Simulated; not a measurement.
# The (100) face of wurtzite AlN (20-atom slab): surface electronic structure, part 3 of 3

Aim: the bands that angle-resolved photoemission would see on the (100) face of wurtzite AlN (20-atom slab), and the vacuum level.

DFT, PBEsol, plane-wave PAW, scalar-relativistic; PAW set soft_1.

So far, gap on the k-mesh (eV): step 2 (relaxing the atoms) 2.74.

## (3) Layer-resolved bands, DOS and potential (continued)

The intensity has structure finer than the step of the table below, so its rows give means over 1 eV, whole bins alone (the curve runs from -17.2 to 1.47 eV). Peaks (eV: height): Al K-beta -13.3: 89.8, -5.1: 83.8, -2.1: 100.0; Al K-beta, E along x -13.3: 97.0, -5.2: 79.2, -2.3: 112; Al K-beta, E along y -13.1: 96.8, -5.0: 88.8, -1.4: 99.7; Al K-beta, E along z -13.4: 76.6, -5.1: 84.5, -2.4: 110, -0.1: 68.5; Al L2,3 -13.9: 38.9, -5.1: 100.0.

Shapes are the site's partial DOS without matrix elements, which overweights lines from ligand s bands. Intensity against emission energy less the core level's binding energy, zero at the valence-band maximum; means over each step; 7 of 9 lines; values in % of the unpolarised maximum:

| emission energy less the core level's binding energy (eV) | Al K-beta | Al K-beta, E along x | Al K-beta, E along y | Al K-beta, E along z | Al L2,3 | N K | N K, E along x |
| --- | --- | --- | --- | --- | --- | --- | --- |
| -16 | 16.5 | 17.6 | 17.2 | 14.8 | 10.3 | 0.170 | 0.168 |
| -15 | 40.9 | 44.0 | 42.0 | 36.7 | 28.5 | 0.299 | 0.288 |
| -14 | 75.9 | 83.1 | 77.6 | 67.1 | 38.1 | 0.465 | 0.439 |
| -13 | 85.1 | 93.2 | 92.8 | 69.3 | 29.8 | 0.534 | 0.445 |
| -12 | 52.4 | 62.4 | 57.7 | 37.1 | 15.8 | 0.522 | 0.420 |
| -11 | 19.7 | 23.7 | 21.3 | 14.2 | 5.07 | 0.414 | 0.404 |
| -10 | 9.71 | 11.1 | 10.4 | 7.67 | 2.67 | 0.497 | 0.517 |
| -9 | 7.05 | 7.68 | 7.46 | 6.01 | 2.19 | 0.720 | 0.764 |
| -8 | 7.35 | 7.62 | 7.74 | 6.70 | 2.69 | 1.24 | 1.33 |
| -7 | 13.1 | 12.9 | 14.1 | 12.3 | 6.23 | 3.12 | 3.38 |
| -6 | 46.8 | 45.9 | 48.6 | 45.9 | 45.4 | 18.0 | 20.3 |
| -5 | 80.1 | 75.4 | 84.9 | 79.9 | 91.3 | 38.7 | 39.5 |
| -4 | 72.8 | 68.1 | 76.6 | 73.8 | 56.8 | 35.6 | 37.8 |
| -3 | 88.2 | 92.7 | 74.4 | 97.7 | 42.0 | 48.4 | 54.1 |
| -2 | 99.3 | 107 | 87.9 | 103 | 30.5 | 73.2 | 78.2 |
| -1 | 71.1 | 66.8 | 73.3 | 73.2 | 14.2 | 77.8 | 75.5 |
| 0 | 30.7 | 21.5 | 21.2 | 49.3 | 3.73 | 32.1 | 18.8 |

Sums over each group's atoms; left-over states aren't shared out by site. Site centres, by row:

| group | element | shell | occupied states | centre of occupied part (eV) | centre up to the window's top (eV) |
| --- | --- | --- | --- | --- | --- |
| layer 1 | Al | 3s | 0.5852 | -7.151 | -1.694 |
| layer 1 | Al | 3p | 1.266 | -6.703 | 0.2415 |
| layer 1 | N | 2s | 1.423 | -11.33 | -8.678 |
| layer 1 | N | 2p | 4.592 | -1.556 | -1.01 |
| layer 2 | Al | 3s | 0.5553 | -7.228 | -4.908 |
| layer 2 | Al | 3p | 1.381 | -6.816 | -2.103 |
| layer 2 | N | 2s | 1.398 | -12.95 | -9.326 |
| layer 2 | N | 2p | 4.615 | -3.268 | -2.628 |
| layer 3 | N | 2s | 1.4 | -12.14 | -8.968 |
| layer 3 | N | 2p | 4.603 | -2.505 | -2.069 |
| layer 3 | Al | 3s | 0.5601 | -7.569 | -4.963 |
| layer 3 | Al | 3p | 1.392 | -7.561 | -1.984 |
| middle | Al | 3s | 1.12 | -7.499 | -4.948 |
| middle | Al | 3p | 2.763 | -7.467 | -2.009 |
| middle | N | 2s | 2.776 | -12.48 | -9.14 |
| middle | N | 2p | 9.216 | -2.774 | -2.289 |
| other layers | Al | 3s | 2.821 | -7.35 | -4.096 |
| other layers | Al | 3p | 6.806 | -7.171 | -1.402 |
| other layers | N | 2s | 6.992 | -12.34 | -9.06 |
| other layers | N | 2p | 23.03 | -2.638 | -2.101 |

Shapes are the site's partial DOS without matrix elements, which overweights lines from ligand s bands. Emission peaks, by row:

| line | energy (eV) | height (%) |
| --- | --- | --- |
| Al K-beta | -13.3 | 89.82 |
| Al K-beta | -5.1 | 83.87 |
| Al K-beta | -2.1 | 100 |
| Al K-beta | -0.1504 | 40.05 |
| Al K-beta, E along x | -13.3 | 97.09 |
| Al K-beta, E along x | -5.2 | 79.28 |
| Al K-beta, E along x | -2.3 | 111.6 |
| Al K-beta, E along y | -13.15 | 96.88 |
| Al K-beta, E along y | -5 | 88.88 |
| Al K-beta, E along y | -3.65 | 76.08 |
| Al K-beta, E along y | -1.4 | 99.76 |
| Al K-beta, E along z | -13.45 | 76.6 |
| Al K-beta, E along z | -5.1 | 84.48 |
| Al K-beta, E along z | -2.45 | 109.8 |
| Al K-beta, E along z | -0.1004 | 68.85 |
| Al L2,3 | -13.9 | 38.94 |
| Al L2,3 | -5.1 | 100 |
| Al L2,3 | -2.7 | 39.26 |
| Al L2,3 | -0.1004 | 6.71 |
| N K | -5 | 41.03 |
| N K | -1.25 | 100 |
| N K | -0.1004 | 53.95 |
| N K, E along x | -5.2 | 40.33 |
| N K, E along x | -1.35 | 93.17 |
| N K, E along y | -4.95 | 47.6 |
| N K, E along y | -3.5 | 37.86 |
| N K, E along y | -1.2 | 131.5 |
| N K, E along z | -5.05 | 35.7 |
| N K, E along z | -1.3 | 78.1 |
| N K, E along z | -0.05038 | 119.4 |

The broadened DOS, unweighted empty DOS by E, zero at the valence-band maximum; read off at these points:

| E (eV) | broadened DOS, unweighted empty DOS (states/eV/cell) |
| --- | --- |
| -0.93 | 0 |
| -0.73 | 0 |
| -0.53 | 0 |
| -0.33 | 0 |
| -0.13 | 0 |
| -0.03 | 0 |
| 0.07 | 0 |
| 0.27 | 0 |
| 0.47 | 0 |
| 0.67 | 0 |
| 0.87 | 0 |
| 1.17 | 0 |
| 1.37 | 0 |
| 1.57 | 0 |
| 1.77 | 1.1e-5 |
| 1.97 | 3.0e-4 |
| 2.17 | 0.00410 |
| 2.37 | 0.0292 |
| 2.57 | 0.125 |
| 2.77 | 0.381 |
| 2.97 | 0.914 |
| 3.17 | 1.70 |
| 3.37 | 2.55 |
| 3.57 | 3.50 |
| 3.77 | 4.32 |
| 3.97 | 3.80 |
| 4.17 | 2.04 |
| 4.37 | 0.875 |
| 4.57 | 1.13 |
| 4.87 | 3.66 |
| 5.07 | 5.59 |
| 5.27 | 6.99 |
| 5.47 | 7.98 |
| 5.67 | 8.26 |
| 5.87 | 8.28 |
| 6.07 | 8.64 |
| 6.27 | 9.12 |
| 6.37 | 9.17 |
| 6.47 | 9.01 |
| 6.67 | 8.24 |

The spectra weight each projected shell by its atomic cross section (Dirac–Hartree–Slater) and angular factor, for unpolarised light with the analyser at 90° from the beam. Broadening, on top of any smearing of the DOS itself: a Gaussian of 0.35 eV and a Lorentzian of 0.2 eV plus 0.08 times the binding energy (full widths), Fermi edge at 300 K. Each atom is damped by exp[−depth/(λ cos θ)], θ = 75° from the normal, λ from the universal curve. Curves are cut 10 eV under the photon energy, above any shell that the free atom's threshold puts out of reach, or at the lower edge of the window: 11.2 eV at 21.2 eV, 17.3 eV at 100 eV, 17.3 eV at 150 eV, 17.3 eV at 1486.7 eV and 17.3 eV at 9251.7 eV. Dipole terms alone, which is rough above 3 keV; no background, satellites or final-state effects.

Share of each shell in the spectrum's area (%), by photon energy:

| shell | 21.2 eV | 100 eV | 150 eV | 1486.7 eV | 9251.7 eV |
| --- | --- | --- | --- | --- | --- |
| Al 3s | 0.5 | 2.7 | 3.7 | 17.3 | 30.1 |
| Al 3p | 0.3 | 4.4 | 5.3 | 3.9 | 1.1 |
| N 2s | 0.0 | 29.2 | 38.8 | 70.6 | 67.7 |
| N 2p | 99.2 | 63.8 | 52.2 | 8.3 | 1.2 |

Cross sections used, in Mb an electron:

| shell | 21.2 eV | 100 eV | 150 eV | 1486.7 eV | 9251.7 eV |
| --- | --- | --- | --- | --- | --- |
| Al 3s | 0.15 | 0.053 | 0.028 | 3.5e-4 | 2.9e-6 |
| Al 3p | 0.070 | 0.040 | 0.018 | 4.0e-5 | 5.9e-8 |
| N 2s | - | 0.23 | 0.12 | 5.8e-4 | 2.6e-6 |
| N 2p | 3.1 | 0.17 | 0.053 | 2.8e-5 | 2.1e-8 |

Regions along c: top from 16.4 to 22.1 Å, middle from 10.6 to 14.1 Å.

States with weight above 0.08 nearest the zero at X of the zone, within the window kept, -6.3 to 7.0 eV (levels that the program groups as degenerate share a row):

| E (eV) | weight, total | weight, top | weight, middle |
| --- | --- | --- | --- |
| -3.90 | 2.00 | 0.10 | 0.96 |
| -3.83 | 2.00 | 0.66 | 0.12 |
| -3.27 | 2.00 | 0.39 | 0.50 |
| -2.75 | 2.00 | 0.27 | 0.69 |
| -2.23 | 2.00 | 0.45 | 0.54 |
| -2.09 | 2.00 | 0.55 | 0.11 |
| -1.90 | 2.00 | 0.29 | 0.56 |
| -1.75 | 2.00 | 0.21 | 0.79 |
| -1.15 | 2.00 | 0.32 | 0.37 |
| -0.18 | 2.00 | 0.91 | 0.04 |

States with weight above 0.08 nearest the zero at Y of the zone, within the window kept, -6.3 to 7.0 eV (levels that the program groups as degenerate share a row):

| E (eV) | weight, total | weight, top | weight, middle |
| --- | --- | --- | --- |
| -2.20 | 2.00 | 0.81 | 0.04 |
| -2.02 | 2.00 | 0.41 | 0.13 |
| -1.86 | 2.00 | 0.07 | 1.26 |
| -1.70 | 2.00 | 0.12 | 0.93 |
| -1.61 | 2.00 | 0.37 | 0.33 |
| -1.38 | 2.00 | 0.10 | 0.31 |
| -1.32 | 2.00 | 0.51 | 0.50 |
| -1.04 | 2.00 | 0.15 | 0.84 |
| -0.48 | 2.00 | 0.81 | 0.04 |
| -0.18 | 2.00 | 0.70 | 0.11 |

States with weight above 0.08 nearest the zero at S of the zone, within the window kept, -6.3 to 7.0 eV (levels that the program groups as degenerate share a row):

| E (eV) | weight, total | weight, top | weight, middle |
| --- | --- | --- | --- |
| -3.10 | 2.00 | 0.44 | 0.58 |
| -2.88 | 2.00 | 0.13 | 0.76 |
| -2.38 | 2.00 | 0.32 | 0.65 |
| -1.97 | 2.00 | 0.26 | 0.47 |
| -1.68 | 2.00 | 0.20 | 0.34 |
| -1.62 | 2.00 | 0.72 | 0.35 |
| -1.40 | 2.00 | 0.14 | 1.06 |
| -1.31 | 2.00 | 0.12 | 0.30 |
| -1.13 | 2.00 | 0.82 | 0.13 |
| 0.00 | 2.00 | 0.89 | 0.02 |

The largest force component on a free atom is 0.002 eV/Å, so the atoms are at rest for these settings too.

## (4) Outcome

* ionisation potential: 5.71 eV
* electron affinity (Kohn–Sham): 2.96 eV

**Reading.** The valence top of the (100) face of wurtzite AlN (20-atom slab) lies 5.71 eV below the vacuum and the lowest empty level 2.96 eV. Only the strongest levels a point were stored, too few to count surface states. At 21.2 eV the valence spectrum has its highest listed peaks within 10.8 eV at 0.1 eV (N 2p), 1.2 eV (N 2p) and 4.9 eV (N 2p). At 1486.7 eV the valence spectrum has its highest listed peak within 13 eV at 5.0 eV (Al 3s), and the deeper N 2s line at 13.0 eV is higher still. The shell named is the one with most of the intensity, cross sections included, not always the one with most states there. In the main run, from 1486.7 eV towards hard X-rays the Al 3s share grows by 13 points, as its cross section falls more slowly with photon energy than those of the shells it gains on. The slab's own atoms span 11.6 Å, so bulk bands appear as a few quantum-well levels, and states of the two faces can mix. The affinity uses the Kohn–Sham gap, which is too small, so the true affinity is lower and the true ionisation potential usually higher.

Wall times of the underlying runs (PBEsol, AlN, 20 atoms, cutoff 420 eV), all on 4 threads of AMD EPYC 7571, shared host:

| run | k-mesh | wall time |
| --- | --- | --- |
| relaxation of atoms | 8×4×1 | 1.8 min |
| SCF, states at listed k-points and DOS | 8×6×1 | 2 min |

[Hosts, paths, dates, database ids (printed as entryN), source tags and the programs' standing remarks are cut or masked in the printed files.]

[Maps of the electrostatic potential energy from the program leave out the sawtooth potential of an applied field or a dipole correction, so their vacuum need not be flat; work functions include it.]
